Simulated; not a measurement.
# Structural relaxation of a frame of liquid K2CO3 from 1100 K (108 atoms)

Aim: bring a frame of liquid K2CO3 from 1100 K (108 atoms) to a nearby minimum of the energy and see what moves.

Method: Kohn-Sham DFT, LDA, PAW (set soft_2), plane waves.

### Step 1. Set-up

The cell holds 108 atoms: 18 C, 54 O and 36 K. Its edges and angles: a = 12.892 Å, b = 12.892 Å, c = 12.892 Å, α = 90.0°, β = 90.0°, γ = 90.0°. 36 K+, 18 CO3 2- placed at random, at 1.93 g/cm³; overlaps pushed apart, then 10 ps at 1500 K with harmonic planar carbonate ions with charges +1 on C and -1 on O; Joung-Cheatham ions (J. Phys. Chem. B 112, 9020 (2008)); charges of ions scaled by 0.8. Snapshot after 20 ps at 1100 K and fixed volume. The starting density is a measured one.

What the set-up can't give: The network of bonds at the start is that of the classical potential that made the cell. Sampling is at Γ alone, for a cell whose shortest periodic width is 13 Å.

### Step 2. Single point at the start

A single point comes first, to see the forces before anything moves.

The input, input.yaml:

```yaml
crystal:
  lattice:
    - [12.89176, 0.0, 0.0]
    - [0.0, 12.89176, 0.0]
    - [0.0, 0.0, 12.89176]
  atoms:
    - { symbol: C, position: [0.24782, 0.39082, 0.6694] }
    - { symbol: O, position: [0.16002, 0.3771, 0.70888] }
    - { symbol: O, position: [0.31356, 0.31801, 0.66163] }
    - { symbol: O, position: [0.27245, 0.48865, 0.65922] }
    - { symbol: C, position: [0.9085, 0.59623, 0.98493] }
    - { symbol: O, position: [0.90966, 0.6853, 0.01927] }
    - { symbol: O, position: [0.83927, 0.56401, 0.92597] }
    - { symbol: O, position: [0.99488, 0.54414, 0.00923] }
    - { symbol: C, position: [0.84089, 0.16064, 0.19352] }
    - { symbol: O, position: [0.88428, 0.24767, 0.1809] }
    - { symbol: O, position: [0.76094, 0.14882, 0.1537] }
    - { symbol: O, position: [0.87042, 0.09118, 0.26783] }
    - { symbol: C, position: [0.7906, 0.10246, 0.61971] }
    - { symbol: O, position: [0.69366, 0.13458, 0.62247] }
    - { symbol: O, position: [0.82251, 0.03691, 0.68185] }
    - { symbol: O, position: [0.85324, 0.16564, 0.56338] }
    - { symbol: C, position: [0.9937, 0.06249, 0.89216] }
    - { symbol: O, position: [0.00699, 0.15569, 0.88415] }
    - { symbol: O, position: [0.9083, 0.02539, 0.91315] }
    - { symbol: O, position: [0.07732, 0.0154, 0.91266] }
    - { symbol: C, position: [0.30076, 0.95558, 0.64073] }
    - { symbol: O, position: [0.25289, 0.87155, 0.63634] }
    - { symbol: O, position: [0.40523, 0.95448, 0.62159] }
    - { symbol: O, position: [0.25906, 0.03298, 0.67807] }
    - { symbol: C, position: [0.24961, 0.95761, 0.26269] }
    - { symbol: O, position: [0.21875, 0.99747, 0.17695] }
    - { symbol: O, position: [0.19457, 0.88711, 0.29225] }
    - { symbol: O, position: [0.33723, 0.9847, 0.29103] }
    - { symbol: C, position: [0.63949, 0.38254, 0.86797] }
    - { symbol: O, position: [0.60391, 0.47192, 0.84812] }
    - { symbol: O, position: [0.7294, 0.36221, 0.90737] }
    - { symbol: O, position: [0.57424, 0.30109, 0.83619] }
    - { symbol: C, position: [0.22275, 0.33095, 0.00383] }
    - { symbol: O, position: [0.2349, 0.23477, 0.01889] }
    - { symbol: O, position: [0.17552, 0.38474, 0.07507] }
    - { symbol: O, position: [0.25652, 0.37556, 0.92684] }
    - { symbol: C, position: [0.56473, 0.98874, 0.97356] }
    - { symbol: O, position: [0.61263, 0.91211, 0.9385] }
    - { symbol: O, position: [0.50809, 0.03105, 0.91163] }
    - { symbol: O, position: [0.55111, 0.00427, 0.07483] }
    - { symbol: C, position: [0.22527, 0.30008, 0.40094] }
    - { symbol: O, position: [0.19567, 0.2146, 0.43645] }
    - { symbol: O, position: [0.31815, 0.3222, 0.42138] }
    - { symbol: O, position: [0.16693, 0.36694, 0.37165] }
    - { symbol: C, position: [0.52884, 0.34045, 0.29401] }
    - { symbol: O, position: [0.56778, 0.41716, 0.24942] }
    - { symbol: O, position: [0.54988, 0.31018, 0.38037] }
    - { symbol: O, position: [0.47042, 0.28718, 0.2351] }
    - { symbol: C, position: [0.69142, 0.82512, 0.2953] }
    - { symbol: O, position: [0.66256, 0.74576, 0.24008] }
    - { symbol: O, position: [0.62501, 0.88496, 0.31586] }
    - { symbol: O, position: [0.79464, 0.82448, 0.30375] }
    - { symbol: C, position: [0.59471, 0.70707, 0.63249] }
    - { symbol: O, position: [0.5301, 0.76052, 0.59333] }
    - { symbol: O, position: [0.66468, 0.74488, 0.69592] }
    - { symbol: O, position: [0.60185, 0.60888, 0.61626] }
    - { symbol: C, position: [0.30195, 0.65318, 0.33149] }
    - { symbol: O, position: [0.35175, 0.68236, 0.25631] }
    - { symbol: O, position: [0.3436, 0.6338, 0.42235] }
    - { symbol: O, position: [0.21296, 0.62196, 0.3231] }
    - { symbol: C, position: [0.34399, 0.71091, 0.96128] }
    - { symbol: O, position: [0.3601, 0.79603, 0.99682] }
    - { symbol: O, position: [0.25239, 0.68951, 0.93379] }
    - { symbol: O, position: [0.42564, 0.6619, 0.92559] }
    - { symbol: C, position: [0.01705, 0.71896, 0.70331] }
    - { symbol: O, position: [0.97137, 0.79257, 0.67032] }
    - { symbol: O, position: [0.07821, 0.66682, 0.64383] }
    - { symbol: O, position: [0.99486, 0.6766, 0.78734] }
    - { symbol: C, position: [0.87964, 0.45641, 0.43305] }
    - { symbol: O, position: [0.93172, 0.50233, 0.37371] }
    - { symbol: O, position: [0.80116, 0.49246, 0.47641] }
    - { symbol: O, position: [0.91485, 0.3712, 0.45258] }
    - { symbol: K, position: [0.55135, 0.09676, 0.27536] }
    - { symbol: K, position: [0.01824, 0.04428, 0.13781] }
    - { symbol: K, position: [0.45557, 0.2307, 0.96812] }
    - { symbol: K, position: [0.44922, 0.46652, 0.52932] }
    - { symbol: K, position: [0.72748, 0.27885, 0.469] }
    - { symbol: K, position: [0.40642, 0.468, 0.87019] }
    [... 24 atom lines left out ...]
    - { symbol: K, position: [0.85504, 0.62278, 0.23154] }
    - { symbol: K, position: [0.07449, 0.7972, 0.91543] }
    - { symbol: K, position: [0.53647, 0.58885, 0.38485] }
    - { symbol: K, position: [0.27347, 0.18772, 0.20335] }
    - { symbol: K, position: [0.73539, 0.38068, 0.10923] }
    - { symbol: K, position: [0.22261, 0.18738, 0.80045] }
kpoints:
  mp_grid: { grid: [1, 1, 1] }
hamiltonian:
  xc: lda
scf:
  occupations: { method: fixed }
output:
  forces: true
  stress: true
  populations: true
  dos:
    method: { smearing: { sigma: 0.15 } }
    de: 0.1
    projected: { site_lists: { C: [C], K: [K], O: [O] } }
  eigenvalues: true
```

Run with:

```
$ dft run input.yaml --threads 4 --pin off --max-ram 8192MiB --backend cpu --events-out ev --progress --plain --runs-dir out
```

The program printed:

```text
Engine: dft, x86_64-unknown-linux-gnu
Pseudopotentials: kind: paw
Pseudopotential: C, paw, valence charge 4, recommended cutoff 420 eV (normal), C.paw
Pseudopotential: O, paw, valence charge 6, recommended cutoff 420 eV (normal), O.paw
Pseudopotential: K, paw, valence charge 9, recommended cutoff 420 eV (normal), K.paw
[... 3 lines on functional and potentials left out ...]
Crystal: 108 atoms, lattice volume = 2142.578 Å³
Basis set: ecut = 420 eV, 41923 PW (Γ)
Bands: 468, of which v1, the nominal top of the filled ones, is band 360 counted from 1 (359 counted from 0)
Symmetry: 1 space group operations
Space group: P1 (ITA 1), of the structure as read, at distance tolerance 1.3e-4 Å
k-points: 1
[... 10 lines on functional and potentials left out ...]
Initial density: superposition of atomic densities (neutral atoms: chi_scale 0, normalization atom), corrected by the library's trained network
Initial wavefunctions: pseudopotential atomic-orbital guess
Functional: x = slater, c = lda
SCF iter   1: F=—  HF=-88254.343115 eV  |F-HF|=—  |Δ(HF+E_count)|=         —  Δρ=9.32e-3  dr2=1.67e0  ethr=1.77e-3  ⟨swp⟩=5.0  Hψ=1661  notcnv=0  defer=105
preconditioner: auto → Resta (q_TF=auto, 2.275 Å⁻¹)  ε∞=2.9  [insulator: Δε(μ)=1.181 eV  Ē_g=14.819 eV  n_scr=436 (ndim 8)  ℏωp=20.4 eV  f_vac=0.248  ε∞_Penn≈2.9]
SCF iter   2: F=—  HF=-88253.905801 eV  |F-HF|=—  |Δ(HF+E_count)|=   4.37e-1  Δρ=3.52e-3  dr2=1.88e-1  ethr=2.32e-4  ⟨swp⟩=2.0  Hψ=865  notcnv=0  defer=106
SCF iter   3: F=—  HF=-88253.862597 eV  |F-HF|=—  |Δ(HF+E_count)|=   4.32e-2  Δρ=1.60e-3  dr2=6.32e-2  ethr=2.61e-5  ⟨swp⟩=3.0  Hψ=693  notcnv=0  defer=106
SCF iter   4: F=—  HF=-88253.848815 eV  |F-HF|=—  |Δ(HF+E_count)|=   1.38e-2  Δρ=5.33e-4  dr2=8.03e-3  ethr=8.77e-6  ⟨swp⟩=3.0  Hψ=648  notcnv=0  defer=106
SCF iter   5: F=—  HF=-88253.848208 eV  |F-HF|=—  |Δ(HF+E_count)|=   6.07e-4  Δρ=3.24e-4  dr2=2.60e-3  ethr=1.12e-6  ⟨swp⟩=2.0  Hψ=862  notcnv=0  defer=106
SCF iter   6: F=—  HF=-88253.847996 eV  |F-HF|=—  |Δ(HF+E_count)|=   2.12e-4  Δρ=8.69e-5  dr2=2.54e-4  ethr=3.61e-7  ⟨swp⟩=2.0  Hψ=687  notcnv=0  defer=106
SCF iter   7: F=—  HF=-88253.848066 eV  |F-HF|=—  |Δ(HF+E_count)|=   7.00e-5  Δρ=5.84e-5  dr2=6.85e-5  ethr=3.53e-8  ⟨swp⟩=3.0  Hψ=680  notcnv=0  defer=104
SCF iter   8: F=—  HF=-88253.848749 eV  |F-HF|=—  |Δ(HF+E_count)|=   6.84e-4  Δρ=1.93e-5  dr2=8.70e-6  ethr=9.52e-9  ⟨swp⟩=3.0  Hψ=779  notcnv=0  defer=102
SCF iter   9: F=—  HF=-88253.848754 eV  |F-HF|=—  |Δ(HF+E_count)|=   4.50e-6  Δρ=9.18e-6  dr2=2.00e-6  ethr=1.21e-9  ⟨swp⟩=3.0  Hψ=764  notcnv=0  defer=102
SCF iter  10: F=—  HF=-88253.848755 eV  |F-HF|=—  |Δ(HF+E_count)|=   8.44e-7  Δρ=3.96e-6  dr2=3.87e-7  ethr=2.78e-10  ⟨swp⟩=3.0  Hψ=778  notcnv=0  defer=102
SCF iter  11: F=-88253.848755 eV  HF=-88253.848755 eV  |F-HF|=2.96e-8  |Δ(HF+E_count)|=   1.72e-7  Δρ=1.39e-6  dr2=5.62e-8  ethr=1.39e-11  ⟨swp⟩=18.0  Hψ=3282  notcnv=0
SCF 1 converged in 11 iterations: F = -88253.848755 eV  dr2 = 5.62e-8
  greatest PAW one-centre occupation: 0.985 electrons in one spin orbital (limit 2), on the K atom at site 92 (counted from 0), in its partial waves of l = 0
SCF converged after 11 iterations
Free energy (F): -88253.848755 eV
Harris-Foulkes:  -88253.848755 eV  (|F-HF|=2.96e-8)
Internal energy: -88253.848755 eV  (E = F + TS)
E sigma→0 (E₀):  -88253.848755 eV
Fermi energy:    3.713488 eV
--- Per-component energies (eV) ---
  E_band       = -6333.644583
  E_kinetic    = 20271.280517
  E_local      = -59147.507119  (includes V_loc(G=0)·N_el)
  E_nonlocal   = 3792.836000
  E_hartree    = 21985.958246
  E_xc         = -9541.378422
  E_vxc        = -11964.583204  (∫ρ·V_xc dr)
  E_paw        = -36365.890093  (= ΣΔE_a)
  E_vpaw       = -3257.718296  (= ΣTr[D̂ρ^β])
  E_aug_tail   = 0.137305  (compensation charges beyond the density's cutoff)
  E_ewald      = -29264.919931
  E_core_change = 15.634743  (= ΣΔE_core)
  E_smearing   = -0.000000  (= −TS)
  E_closure    = -0.000000  (closes the sum)
  Σ components = -88253.848755   (vs F -88253.848755, Δ=0.00e0)
--- Forces (eV/Å), atoms counted from 1 ---
  atom   1  C      1.71409624     1.09241697     1.58458952
  atom   2  O     -2.82470570    -1.42992843     0.13525241
  atom   3  O      0.32905751    -0.00408015    -0.56410384
  atom   4  O      1.23773802     0.52893637    -1.07346681
  atom   5  C      3.05790390    -1.75029552    -0.63469556
  atom   6  O     -0.81801492     4.69646036     1.72475827
  atom   7  O     -1.21158379    -0.88367984    -0.71747926
  atom   8  O     -0.97964534    -1.30854287     0.04997559
  atom   9  C      3.67349816    -0.03708218     5.85417891
  atom  10  O      3.19936427     1.76702928    -0.12488964
  atom  11  O     -8.05737424    -2.30143229    -4.48373950
  atom  12  O      0.85690782     1.01747897    -1.60780687
  atom  13  C     -0.97330048     5.12977713    -1.01084124
  atom  14  O      0.58739544    -1.55197411    -0.68960374
[...]
atom 107  K     -0.43776717    -0.50075652     0.07285672
  atom 108  K     -0.26610130     0.55750129    -0.24967241
  max |Σ_I F_I| component: 1.53e-4 eV/Å
--- Stress (GPa, compression-positive) ---
        1.469572       0.287280       0.284074
        0.287280       3.450361      -1.008561
        0.284074      -1.008561      -0.703768
  P = ⅓ Tr σ = 1.4054 GPa (14.054 kbar)
--- Band table (eV) ---
  k-point 0: bands = ["-27.9526", "-27.6549", "-27.5705", "-27.5677", [... 452 levels ...], "9.4497", "9.4915", "9.5272", "9.5379", "9.5554", "9.5869", "9.6170", "9.6378", "9.6676", "9.6940", "9.7108", "9.7428"]
--- Löwdin populations: 108 sites ---
  site symbol       q [e]
     0      C      3.3512
     1      O      6.6517
     2      O      6.6147
[...]
107      K      8.1851
  spilling = 0.009096 (of n_electrons = 720.000000)
```

Run time: 68 s. Hardware: 4 threads of AMD EPYC 7R43, shared host; peak memory 2.7 GiB.

Read from the output:

```yaml
free_energy: -88253.8488 eV
free_energy_per_atom: -817.1653 eV/atom
scf_cycles: 11
pressure: 1.405 GPa
r_m_s_force_component: 2.154 eV/Å
longest_force: 11.17 eV/Å
fermi_energy: 3.713 eV
spacing_of_highest_filled_and_lowest_empty_level: 0.8245 eV
spilling_of_the_projection: 0.009096
```

The r.m.s. force component of 2.2 eV/Å and the pressure of 1.4 GPa set the starting point.

Length of the force by element:

```
element  coordination  atoms  mean length of the force (eV/Å)  spread   least  most
      C           all     18                             4.83    1.56    2.58  9.48
      K           all     36                            0.637   0.320  0.0971  1.62
      O           all     54                             3.71    2.27   0.653  11.2
```

(Continued in part 2 of 3.)

[Logs are printed without paths, hosts, clocks, repeated set-up lines and the standing remarks that a program may print on its own settings, such as how far it seeks lower states.]

[Hosts, paths, dates, database ids (printed as entryN), source tags and the programs' standing remarks are cut or masked in the printed files.]
